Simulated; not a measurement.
## V_Si-H (+1) in a 72-atom cell of SiO2 (P3_121)

Wanted: the geometry of V_Si-H at charge +1 in SiO2 (P3_121), and the states that it brings. We take a cell of 72 host atoms with 1 Si taken out and 1 H put in.

Calculated with an electronic-structure code; plane-wave PAW DFT, r2SCAN and PBEsol; relaxation and single points of a defect supercell at fixed charge in a uniform background.

## (1) Set-up

The cell holds 72 atoms: 23 Si, 48 O and 1 H. Cell: a = 9.842 Å, b = 9.842 Å, c = 10.833 Å, α = 90.0°, β = 90.0°, γ = 120.0°. It derives from SiO2 (space group P3_121). Nearest the centre at fractional (0.266, 0.266, 0.500): H72 at 0.61 Å, O9 at 1.61 Å, O13 at 1.61 Å, O15 at 1.62 Å, O4 at 1.62 Å, Si29 at 3.06 Å, Si37 at 3.06 Å, Si11 at 3.06 Å. The cell carries charge +1.

Coordinates:

```xyz
72
Lattice="9.8422 0.0000 0.0000 -4.9211 8.5236 0.0000 0.0000 0.0000 10.8331" Properties=species:S:1:pos:R:3 pbc="T T T"
Si    1.3066    2.2631    0.0000
Si   -1.1539    1.9987    3.6110
Si    2.3079    0.0000    1.8055
O     0.3072    1.7610    4.2497
O     0.7818    3.6474    0.6387
O    -1.0891    3.1152    2.4442
O     1.3715    1.1466    1.1668
O     3.2424    0.6144    2.9723
O     2.7678    2.5008    4.7778
Si   -1.1539    1.9987    9.0276
Si    2.3079    0.0000    7.2220
O     0.3072    1.7610    9.6663
O     0.7818    3.6474    6.0552
O    -1.0891    3.1152    7.8608
O     1.3715    1.1466    6.5833
O     3.2424    0.6144    8.3889
O     2.7678    2.5008   10.1944
Si   -1.1539    6.5249    0.0000
Si   -3.6145    6.2605    3.6110
Si   -0.1527    4.2618    1.8055
O    -2.1533    6.0228    4.2497
O    -1.6787    7.9092    0.6387
O    -3.5496    7.3770    2.4442
O    -1.0891    5.4084    1.1668
O     0.7818    4.8762    2.9723
O     0.3072    6.7626    4.7778
Si   -1.1539    6.5249    5.4165
Si   -3.6145    6.2605    9.0276
Si   -0.1527    4.2618    7.2220
O    -2.1533    6.0228    9.6663
O    -1.6787    7.9092    6.0552
O    -3.5496    7.3770    7.8608
O    -1.0891    5.4084    6.5833
O     0.7818    4.8762    8.3889
O     0.3072    6.7626   10.1944
Si    6.2277    2.2631    0.0000
Si    3.7672    1.9987    3.6110
Si    7.2290    0.0000    1.8055
O     5.2283    1.7610    4.2497
O     5.7029    3.6474    0.6387
O     3.8320    3.1152    2.4442
O     6.2926    1.1466    1.1668
O     8.1635    0.6144    2.9723
O     7.6889    2.5008    4.7778
Si    6.2277    2.2631    5.4165
Si    3.7672    1.9987    9.0276
Si    7.2290    0.0000    7.2220
O     5.2283    1.7610    9.6663
O     5.7029    3.6474    6.0552
O     3.8320    3.1152    7.8608
O     6.2926    1.1466    6.5833
O     8.1635    0.6144    8.3889
O     7.6889    2.5008   10.1944
Si    3.7672    6.5249    0.0000
Si    1.3066    6.2605    3.6110
Si    4.7684    4.2618    1.8055
O     2.7678    6.0228    4.2497
O     3.2424    7.9092    0.6387
O     1.3715    7.3770    2.4442
O     3.8320    5.4084    1.1668
O     5.7029    4.8762    2.9723
O     5.2283    6.7626    4.7778
Si    3.7672    6.5249    5.4165
Si    1.3066    6.2605    9.0276
Si    4.7684    4.2618    7.2220
O     2.7678    6.0228    9.6663
O     3.2424    7.9092    6.0552
O     1.3715    7.3770    7.8608
O     3.8320    5.4084    6.5833
O     5.7029    4.8762    8.3889
O     5.2283    6.7626   10.1944
H     1.8617    2.3532    5.1734
```

Screening for the image-charge correction: ε∞ = (2.49, 2.49, 2.52), ε0 = (4.64, 4.64, 4.86), computed on the host (DFPT, PBEsol, on the r2SCAN cell), and a cell off the functional's own equilibrium shifts the ionic part.

The cell's shortest repeat is 9.8 Å.

Spin is on, and the cell's moment is fixed at 2 μB.

## (2) Geometry, r2SCAN

Each atom starts 0.05 Å or so off its site in a random direction. Forces are taken at one point at (¼, ¼, ¼). The cell holds 1 electron fewer than the neutral one, with a uniform background that keeps it neutral on the whole. The moment is locked at 2 μB to get this spin state; other moments, where tried, are runs of their own.

Contents of qp1_M2.relax/input.yaml:

```yaml
crystal:
  lattice:
    - [4.92110207, 0.0, 0.0]
    - [-2.46055103, 4.2617994, 0.0]
    - [0.0, 0.0, 5.41653476]
  atoms:
    - { symbol: Si, position: [0.53102872, 0.53102872, 0.0] }
    - { symbol: Si, position: [0.0, 0.46897128, 0.66666667] }
    - { symbol: Si, position: [0.46897128, 0.0, 0.33333333] }
    - { symbol: O, position: [0.26903805, 0.413213, 0.78458424] }
    - { symbol: O, position: [0.586787, 0.85582505, 0.11791757] }
    - { symbol: O, position: [0.14417495, 0.73096195, 0.4512509] }
    - { symbol: O, position: [0.413213, 0.26903805, 0.21541576] }
    - { symbol: O, position: [0.73096195, 0.14417495, 0.5487491] }
    - { symbol: O, position: [0.85582505, 0.586787, 0.88208243] }
  supercell: [2, 2, 2]
  defects:
    - { vacancy: 9 }
    - { interstitial: { symbol: H, position: [0.327192, 0.276084, 0.477557] } }
total_charge: 1
basis:
  ecutwfc: 500
  xc_grid: 2
hamiltonian:
  xc: r2scan
  pseudopotentials: { kind: paw, paw: { folder: soft_1 } }
kpoints:
  mp_grid: { grid: [1, 1, 1], shift: [0.25, 0.25, 0.25] }
magnetization:
  spin_polarized: true
  initial_magnetization: 2
  spin_locking: { lock_magnetization: hard }
scf:
  occupations: { method: fixed }
  max_iter: 100
output:
  forces: true
  charged_corrections:
    epsilon: [2.49, 2.49, 2.52]
    static_epsilon: [4.64, 4.64, 4.86]
    defect_position: [0.265514, 0.265514, 0.5]
relax:
  f_tol: 0.02
  max_steps: 80
  random_displacement: { amplitude: 0.05, seed: 6452 }
checkpoint:
  write: "../qp1_M2.relax.run"
  compress: false
  write_wavefunctions: true
  write_every: 100000
```

Command:

```console
$ dft run input.yaml --threads 4 --pin off --max-ram 15073MiB --backend cpu --events-out ev --progress --plain --runs-dir out
```

Numbers of over 12 decimals in the logs are rounded to 6 here.

What it wrote:

```text
[... repeated set-up lines and file paths are left out, and long positions are rounded to six places ...]
Warning: This run holds its total moment fixed (magnetization.spin_locking.lock_magnetization: hard) and mixes its density by anderson or broyden (scf.mixing.algorithm, typed or taken by auto). [...]
Engine: dft, aarch64-unknown-linux-gnu
Pseudopotentials: kind: paw
Pseudopotential: Si, paw, valence charge 4, recommended cutoff 500 eV (meta_gga), soft_1/Si.paw
Pseudopotential: O, paw, valence charge 6, recommended cutoff 500 eV (meta_gga), soft_1/O.paw
Pseudopotential: H, paw, valence charge 1, recommended cutoff 500 eV (meta_gga), soft_1/H.paw
Functional definition: r2SCAN
  parameter k0 = 0.174
  parameter k1 = 0.065
  parameter a1 = 4.9479
  exchange = r2scan_x(k0 = k0, k1 = k1, a1 = a1)
  correlation = r2scan_c
Crystal: 72 atoms, lattice volume = 908.797 Å³
Basis set: ecut = 500 eV, 23025 PW (Γ), exchange–correlation on 144×144×160 points (8 copies of the dense FFT grid, shifted against one another)
Bands: 263, of which v1, the nominal top of the filled ones, is band 190 counted from 1 (189 counted from 0)
Symmetry: 1 space group operations
k-points: 1
Non-local potential: Si, projectors of the file, l = 0: 2, l = 1: 2, l = 2: 1
Non-local potential: O, projectors of the file, l = 0: 2, l = 1: 2, l = 2: 1
Non-local potential: H, projectors of the file, l = 0: 2, l = 1: 1
PAW form: soft (Blöchl's): semilocal exchange-correlation on the pseudo side does not see the compensation charge
PAW frozen core: Si, regenerated for the run's functional (the file was generated under x = pbe(κ = 0.804, μ = 0.219515), c = pbe(β = 0.066725))
PAW frozen core: O, regenerated for the run's functional (the file was generated under x = pbe(κ = 0.804, μ = 0.219515), c = pbe(β = 0.066725))
PAW one-centre angular grid: Si, 302 points (default); XC on 160 Gauss nodes
PAW one-centre angular grid: O, 302 points (default); XC on 160 Gauss nodes
PAW one-centre angular grid: H, 302 points (default); XC on 160 Gauss nodes
Initial density: superposition of atomic densities (chi_scale 0.1, normalization cell, long waves kept (reshape's long-wave potential 0.27 eV rms))
Starting moments: Σ|m| = 2 μB on 72 of 72 sites
Initial wavefunctions: pseudopotential atomic-orbital guess
Functional: x = r2scan, c = r2scan; τ floored in thin density (d = 2e-4 eV/Å³)
SCF iter   1: F=—  HF=-42116.436689 eV  |F-HF|=—  |Δ(HF+E_count)|=         —  Δρ=7.18e-2 (↑6.77e-2 ↓7.18e-2)  dr2=1.60e2  dr2_τ=4.26e0  dr2_m=1.35e0  M=2.000 μB ∫|m|=2.097 μB  β_m=1.20  ethr=3.10e-3  ⟨swp⟩=5.0  Hψ=1716  notcnv=0  defer=139
preconditioner: auto → Resta (q_TF=auto, 2.359 Å⁻¹)  ε∞=2.6  [insulator: Δε(μ)=0.102 eV  Ē_g=18.978 eV  n_scr=212 (ndim 8)  ℏωp=24.0 eV  f_vac=0.007  ε∞_Penn≈2.6]
spin=Collinear: Resta preconditioning applied to the charge; magnetization (m = ρ↑ − ρ↓) channel mixes plain (no charge-response kernel on spin).
SCF iter   2: F=—  HF=-42087.647652 eV  |F-HF|=—  |Δ(HF+E_count)|=    2.88e1  Δρ=4.42e-2 (↑3.73e-2 ↓4.42e-2)  dr2=6.37e1  dr2_τ=9.65e-1  dr2_m=8.10e-1  M=2.000 μB ∫|m|=2.529 μB  β_m=1.20  ethr=3.10e-3  ⟨swp⟩=3.0  Hψ=934  notcnv=0  defer=142  κ⁻¹=1.0e0(r=1)
SCF iter   3: F=—  HF=-42085.688317 eV  |F-HF|=—  |Δ(HF+E_count)|=    1.96e0  Δρ=4.36e-2 (↑2.68e-2 ↓4.36e-2)  dr2=4.51e1  dr2_τ=1.00e0  dr2_m=2.07e0  M=2.000 μB ∫|m|=2.321 μB  β_m=1.20  ethr=3.10e-3  ⟨swp⟩=3.5  Hψ=988  notcnv=0  defer=141  κ⁻¹=2.7e-1(r=2)
SCF iter   4: F=—  HF=-42084.802286 eV  |F-HF|=—  |Δ(HF+E_count)|=   8.86e-1  Δρ=2.53e-2 (↑2.18e-2 ↓2.53e-2)  dr2=2.32e1  dr2_τ=2.55e-1  dr2_m=1.93e-1  M=2.000 μB ∫|m|=2.351 μB  β_m=1.20  ethr=3.10e-3  ⟨swp⟩=2.5  Hψ=818  notcnv=0  defer=141  κ⁻¹=8.1e-2(r=3)
SCF iter   5: F=—  HF=-42083.889552 eV  |F-HF|=—  |Δ(HF+E_count)|=   9.13e-1  Δρ=2.28e-2 (↑1.85e-2 ↓2.28e-2)  dr2=1.26e1  dr2_τ=1.76e-1  dr2_m=6.84e-1  M=2.000 μB ∫|m|=3.593 μB  β_m=1.20  ethr=3.10e-3  ⟨swp⟩=1.5  Hψ=544  notcnv=0  defer=139  κ⁻¹=1.4e-2(r=4)
SCF iter   6: F=—  HF=-42083.604685 eV  |F-HF|=—  |Δ(HF+E_count)|=   2.85e-1  Δρ=1.69e-2 (↑1.56e-2 ↓1.69e-2)  dr2=7.01e0  dr2_τ=1.14e-1  dr2_m=3.61e-1  M=2.000 μB ∫|m|=3.791 μB  β_m=1.20  ethr=3.10e-3  ⟨swp⟩=2.0  Hψ=536  notcnv=0  defer=139  κ⁻¹=4.8e-3(r=5)
SCF iter   7: F=—  HF=-42084.466287 eV  |F-HF|=—  |Δ(HF+E_count)|=   8.62e-1  Δρ=3.24e-2 (↑1.64e-2 ↓3.24e-2)  dr2=2.24e1  dr2_τ=3.30e-1  dr2_m=1.90e0  M=2.000 μB ∫|m|=3.176 μB  β_m=1.20  ethr=1.85e-3  ⟨swp⟩=3.0  Hψ=869  notcnv=0  defer=142  κ⁻¹=3.1e-3(r=6)
SCF iter   8: F=—  HF=-42084.243812 eV  |F-HF|=—  |Δ(HF+E_count)|=   2.22e-1  Δρ=1.80e-2 (↑1.29e-2 ↓1.80e-2)  dr2=7.38e0  dr2_τ=1.15e-1  dr2_m=6.39e-1  M=2.000 μB ∫|m|=3.504 μB  β_m=1.20  ethr=1.85e-3  ⟨swp⟩=2.0  Hψ=615  notcnv=0  defer=141  κ⁻¹=2.6e-3(r=7)
SCF iter   9: F=—  HF=-42084.316560 eV  |F-HF|=—  |Δ(HF+E_count)|=   7.27e-2  Δρ=1.30e-2 (↑1.05e-2 ↓1.30e-2)  dr2=4.12e0  dr2_τ=5.10e-2  dr2_m=3.10e-1  M=2.000 μB ∫|m|=3.748 μB  β_m=1.20  ethr=1.85e-3  ⟨swp⟩=2.0  Hψ=467  notcnv=0  defer=139  κ⁻¹=1.2e-3(r=8)
SCF iter  10: F=—  HF=-42084.498841 eV  |F-HF|=—  |Δ(HF+E_count)|=   1.82e-1  Δρ=1.04e-2 (↑8.27e-3 ↓1.04e-2)  dr2=2.81e0  dr2_τ=2.97e-2  dr2_m=1.09e-1  M=2.000 μB ∫|m|=3.687 μB  β_m=1.20  ethr=1.08e-3  ⟨swp⟩=2.5  Hψ=683  notcnv=0  defer=142  κ⁻¹=1.4e-3(r=8)
SCF iter  11: F=—  HF=-42084.555220 eV  |F-HF|=—  |Δ(HF+E_count)|=   5.64e-2  Δρ=8.87e-3 (↑4.99e-3 ↓8.87e-3)  dr2=1.32e0  dr2_τ=1.97e-2  dr2_m=1.08e-1  M=2.000 μB ∫|m|=3.741 μB  β_m=1.20  ethr=7.40e-4  ⟨swp⟩=2.5  Hψ=615  notcnv=0  defer=142  κ⁻¹=1.7e-3(r=8)
SCF iter  12: F=—  HF=-42084.539286 eV  |F-HF|=—  |Δ(HF+E_count)|=   1.59e-2  Δρ=5.35e-3 (↑3.27e-3 ↓5.35e-3)  dr2=6.10e-1  dr2_τ=7.87e-3  dr2_m=2.65e-2  M=2.000 μB ∫|m|=3.778 μB  β_m=1.20  ethr=3.46e-4  ⟨swp⟩=2.5  Hψ=757  notcnv=0  defer=142  κ⁻¹=1.8e-3(r=8)
SCF iter  13: F=—  HF=-42084.643075 eV  |F-HF|=—  |Δ(HF+E_count)|=   1.04e-1  Δρ=4.53e-3 (↑4.38e-3 ↓4.53e-3)  dr2=5.13e-1  dr2_τ=7.34e-3  dr2_m=6.55e-2  M=2.000 μB ∫|m|=3.726 μB  β_m=1.20  ethr=1.61e-4  ⟨swp⟩=2.5  Hψ=617  notcnv=0  defer=141  κ⁻¹=1.1e-3(r=8)
SCF iter  14: F=—  HF=-42084.677273 eV  |F-HF|=—  |Δ(HF+E_count)|=   3.42e-2  Δρ=2.87e-3 (↑2.45e-3 ↓2.87e-3)  dr2=1.77e-1  dr2_τ=1.89e-3  dr2_m=1.48e-2  M=2.000 μB ∫|m|=3.701 μB  β_m=1.20  ethr=1.35e-4  ⟨swp⟩=2.0  Hψ=789  notcnv=0  defer=142  κ⁻¹=7.0e-4(r=8)
SCF iter  15: F=—  HF=-42084.692655 eV  |F-HF|=—  |Δ(HF+E_count)|=   1.54e-2  Δρ=2.44e-3 (↑1.33e-3 ↓2.44e-3)  dr2=6.89e-2  dr2_τ=7.37e-4  dr2_m=5.35e-3  M=2.000 μB ∫|m|=3.711 μB  β_m=1.20  ethr=4.65e-5  ⟨swp⟩=3.0  Hψ=741  notcnv=0  defer=142  κ⁻¹=1.2e-3(r=8)
[...]
SCF iter   9: F=—  HF=-42087.967501 eV  |F-HF|=—  |Δ(HF+E_count)|=   3.61e-6  Δρ=2.06e-5 (↑1.41e-5 ↓2.06e-5)  dr2=5.02e-6  dr2_τ=6.20e-8  dr2_m=2.31e-7  M=2.000 μB ∫|m|=4.065 μB  β_m=1.20  ethr=2.61e-9  ⟨swp⟩=2.0  Hψ=693  notcnv=0  defer=137  κ⁻¹=4.6e-5(r=8)
SCF iter  10: F=—  HF=-42087.967504 eV  |F-HF|=—  |Δ(HF+E_count)|=   3.07e-6  Δρ=1.56e-5 (↑9.57e-6 ↓1.56e-5)  dr2=2.35e-6  dr2_τ=2.19e-8  dr2_m=1.08e-7  M=2.000 μB ∫|m|=4.065 μB  β_m=1.20  ethr=1.32e-9  ⟨swp⟩=2.0  Hψ=714  notcnv=0  defer=137  κ⁻¹=9.9e-6(r=8)
SCF iter  11: F=—  HF=-42087.967506 eV  |F-HF|=—  |Δ(HF+E_count)|=   1.84e-6  Δρ=1.27e-5 (↑7.80e-6 ↓1.27e-5)  dr2=1.50e-6  dr2_τ=1.07e-8  dr2_m=6.54e-8  M=2.000 μB ∫|m|=4.065 μB  β_m=1.20  ethr=6.19e-10  ⟨swp⟩=2.5  Hψ=713  notcnv=0  defer=138  κ⁻¹=7.8e-6(r=8)
SCF iter  12: F=—  HF=-42087.967507 eV  |F-HF|=—  |Δ(HF+E_count)|=   1.33e-6  Δρ=9.60e-6 (↑6.11e-6 ↓9.60e-6)  dr2=8.61e-7  dr2_τ=6.83e-9  dr2_m=4.40e-8  M=2.000 μB ∫|m|=4.065 μB  β_m=1.20  ethr=3.96e-10  ⟨swp⟩=2.0  Hψ=718  notcnv=0  defer=138  κ⁻¹=6.0e-6(r=8)
SCF iter  13: F=—  HF=-42087.967508 eV  |F-HF|=—  |Δ(HF+E_count)|=   1.16e-6  Δρ=5.90e-6 (↑3.80e-6 ↓5.90e-6)  dr2=3.64e-7  dr2_τ=4.36e-9  dr2_m=1.54e-8  M=2.000 μB ∫|m|=4.065 μB  β_m=1.20  ethr=2.27e-10  ⟨swp⟩=3.0  Hψ=857  notcnv=0  defer=138  κ⁻¹=7.0e-6(r=8)
SCF iter  14: F=—  HF=-42087.967508 eV  |F-HF|=—  |Δ(HF+E_count)|=   3.59e-7  Δρ=4.12e-6 (↑3.01e-6 ↓4.12e-6)  dr2=1.91e-7  dr2_τ=2.99e-9  dr2_m=1.10e-8  M=2.000 μB ∫|m|=4.065 μB  β_m=1.20  ethr=9.58e-11  ⟨swp⟩=2.0  Hψ=723  notcnv=0  defer=138  κ⁻¹=1.3e-4(r=8)
SCF iter  15: F=-42087.967509 eV  HF=-42087.967509 eV  |F-HF|=4.76e-8  |Δ(HF+E_count)|=   2.72e-7  Δρ=2.63e-6 (↑1.58e-6 ↓2.63e-6)  dr2=7.23e-8  dr2_τ=7.36e-10  dr2_m=3.98e-9  M=2.000 μB ∫|m|=4.065 μB  ethr=2.63e-11  ⟨swp⟩=5.0  Hψ=1646  notcnv=0
SCF 15 converged in 15 iterations: F = -42087.967509 eV  dr2 = 7.23e-8
relax step  15: F+E_penalty+E_count = -42087.96750882 eV  Δ(F+E_penalty+E_count) = -6.701e-4 eV  max|allowed force component| = 1.607e-2 eV/Å  Δτ_max = 0.0117 Å  (15 SCF iters, accepted)
NSCF: frozen V_eff on 1 k-points
the band table was solved once a step of the walk had ended and its energy, with any forces and stress, was formed, with the checks that follow a solve (2878 applications of the Hamiltonian). They found nothing against the state; [...]
iter 1 solved again at ethr=1.90e-11 eV; its pass at ethr=3.10e-3 eV (dr2=7.22e-8 eV) is discarded
SCF iter   1: F=—  HF=-42087.967509 eV  |F-HF|=—  |Δ(HF+E_count)|=         —  Δρ=2.63e-6 (↑1.58e-6 ↓2.63e-6)  dr2=7.23e-8  dr2_τ=7.36e-10  dr2_m=3.97e-9  M=2.000 μB ∫|m|=4.065 μB  β_m=1.20  ethr=1.90e-11  ⟨swp⟩=1.0  Hψ=1464  notcnv=0
SCF iter   2: F=-42087.967509 eV  HF=-42087.967509 eV  |F-HF|=4.11e-8  |Δ(HF+E_count)|=   2.85e-8  Δρ=2.35e-6 (↑1.33e-6 ↓2.35e-6)  dr2=5.35e-8  dr2_τ=3.56e-10  dr2_m=2.71e-9  M=2.000 μB ∫|m|=4.065 μB  ethr=1.90e-11  ⟨swp⟩=3.0  Hψ=1170  notcnv=0
SCF 16 converged in 2 iterations: F = -42087.967509 eV  dr2 = 5.35e-8
NSCF: frozen V_eff on 1 k-points
the band table was solved once a step of the walk had ended and its energy, with any forces and stress, was formed, with the checks that follow a solve (1850 applications of the Hamiltonian). They found nothing against the state; [...]
SCF converged after 2 iterations
Stability not checked: this state was not tested for a lower state beside it, because the mixer in use, unlike msr1, does not test its closes by its own steps (another_mixer; see scf.mixing.algorithm and scf.lower_state_search)
Magnetization: 2.0000 μB (191.0000 up, 189.0000 down)
Absolute magnetization: 4.0727 μB (∫|ρ↑−ρ↓|, with the PAW one-centre terms)
Spin contamination: 1.0145 ħ² per cell (⟨S²⟩ above its minimum at these occupations)
Per-site moments (μB) at R_I (Å): [(0.000144142, 0.664102), (-0.00241666, 0.663137), (0.000285516, 0.664048), [... 69 left out ...]
Free energy (F): -42087.967509 eV
Harris-Foulkes:  -42087.967509 eV  (|F-HF|=4.11e-8)
Internal energy: -42087.967509 eV  (E = F + TS)
E sigma→0 (E₀):  -42087.967509 eV
Fermi energy:    1.816002 (↑ 1.763787, ↓ 1.816002) eV
--- Per-component energies (eV) ---
  E_band       = -2017.076487
  E_kinetic    = 9327.342938
  E_local      = -23375.281404  (includes V_loc(G=0)·N_el)
  E_nonlocal   = 2970.990106
  E_hartree    = 8544.658406
  E_xc         = -4658.787836
  E_vxc        = -6157.588801  (∫ρ·V_xc dr)
  E_paw        = -19878.687205  (= ΣΔE_a)
  E_vpaw       = -2258.550516  (= ΣTr[D̂ρ^β])
  E_aug_tail   = 0.013526  (compensation charges beyond the density's cutoff)
  E_vtau       = 386.680544  (kinetic-family band-sum trace: ∫τ·v_τ [+ j·A + Jᵃ·Aᵃ] dr)
  E_ewald      = -15014.924904
  E_core_change = -3.291135  (= ΣΔE_core)
  E_smearing   = -0.000000  (= −TS)
  E_closure    = 0.000000  (closes the sum)
  E_deformation_potential = 11.607853  (in the stress; not in F)
  Σ components = -42087.967509   (vs F -42087.967509, Δ=0.00e0)
--- Forces (eV/Å), atoms counted from 1 ---
  atom   1  Si     0.00258160    -0.00079869     0.00108895
  atom   2  Si     0.00666578    -0.00157515    -0.00406713
  [... 1 atom left out ...]
  atom   4  O     -0.00389160    -0.00077087     0.00210553
  [... 4 atoms left out ...]
  atom   9  O      0.00298689    -0.00318356    -0.00506457
  [... 1 atom left out ...]
  atom  11  Si     0.00835985    -0.00139051     0.00136937
  [... 1 atom left out ...]
  atom  13  O      0.00441038    -0.00167711    -0.00451074
  [... 1 atom left out ...]
  atom  15  O     -0.00159560     0.00451076    -0.00182448
  [... 13 atoms left out ...]
  atom  29  Si    -0.01511445     0.00826599     0.00654514
  [... 7 atoms left out ...]
  atom  37  Si    -0.01609890     0.00854524     0.00839790
  [... 6 atoms left out ...]
  atom  44  O     -0.00393447     0.00502883     0.00015885
  [... 27 atoms left out ...]
  atom  72  H      0.00874409     0.00028109    -0.00117220
  max |Σ_I F_I| component: 5.73e-4 eV/Å
--- Charged-cell corrections in eV (Makov–Payne, q = +1.000 e, ε = [4.640, 4.640, 4.860]) ---
  F (periodic)     = -42087.967509  (uncorrected; the corrections below are reported, never added to it)
  E_corr1          = +0.447975  (monopole, q²α_M/2ε̄L, of the cell on which ε is isotropic)
  F Makov-Payne    = -42087.519534  (F + E_corr1; no measured alignment; for a localised charge, not one spread in a band: unchecked)
  no potential alignment in this run, which stands beside a crystal: run the host's input off dft write-host-input, and read the two finished runs by dft place-levels (neither reads a slab, a wire or a sheet, whose cell leaves a vacuum)
--- Band table (eV) ---
  k-point 0 ↑: bands = ["-18.4494", "-18.3618", "-18.2412", "-18.2060", [... 255 left out ...] "14.7163", "14.7685", "14.8393", "14.8878"]
  k-point 0 ↓: bands = ["-18.6604", "-18.3541", "-18.2517", "-18.1751", [... 255 left out ...] "14.7339", "14.7912", "14.8590", "14.9041"]
--- Relaxed structure (15 steps of the walk, 11 accepted, 0 SCFs on fresh bases) ---
  F+E_penalty+E_count = -42087.96750882 eV   max|allowed force component| = 1.607e-2 eV/Å
  atoms:
    - { symbol: Si, position: [0.265140, 0.265276, 0.001503] }
    - { symbol: Si, position: [-0.000323, 0.237512, 0.336655] }
    [... 1 atom left out ...]
    - { symbol: O, position: [0.133402, 0.206967, 0.405005] }
    [... 4 atoms left out ...]
    - { symbol: O, position: [0.436788, 0.304205, 0.432717] }
    [... 1 atom left out ...]
    - { symbol: Si, position: [0.236749, -0.002583, 0.669654] }
    [... 1 atom left out ...]
    - { symbol: O, position: [0.276828, 0.435676, 0.542382] }
    [... 1 atom left out ...]
    - { symbol: O, position: [0.227663, 0.154060, 0.623732] }
    [... 13 atoms left out ...]
    - { symbol: Si, position: [0.226694, 0.499492, 0.667751] }
    [... 7 atoms left out ...]
    - { symbol: Si, position: [0.501025, 0.226744, 0.328516] }
    [... 6 atoms left out ...]
    - { symbol: O, position: [0.924453, 0.295426, 0.441471] }
    [... 27 atoms left out ...]
    - { symbol: H, position: [0.325765, 0.280390, 0.428045] }
```

It took 12 min on 4 threads of Arm Neoverse V2, shared host; peak memory 3.6 GiB; 48 min of CPU time.

(Continued in part 2 of 3.)

[Logs are printed without paths, hosts, clocks, repeated set-up lines and the standing remarks that a program may print on its own settings, such as how far it seeks lower states.]

[Hosts, paths, dates, database ids (printed as entryN), source tags and the programs' standing remarks are cut or masked in the printed files.]

[A defect's name tells the site on which it was built; relaxed atoms can leave that site.]

[For some hosts the program warned that the k-mesh of the response run may be too coarse for force constants and the static dielectric constant; such warnings are not shown here.]
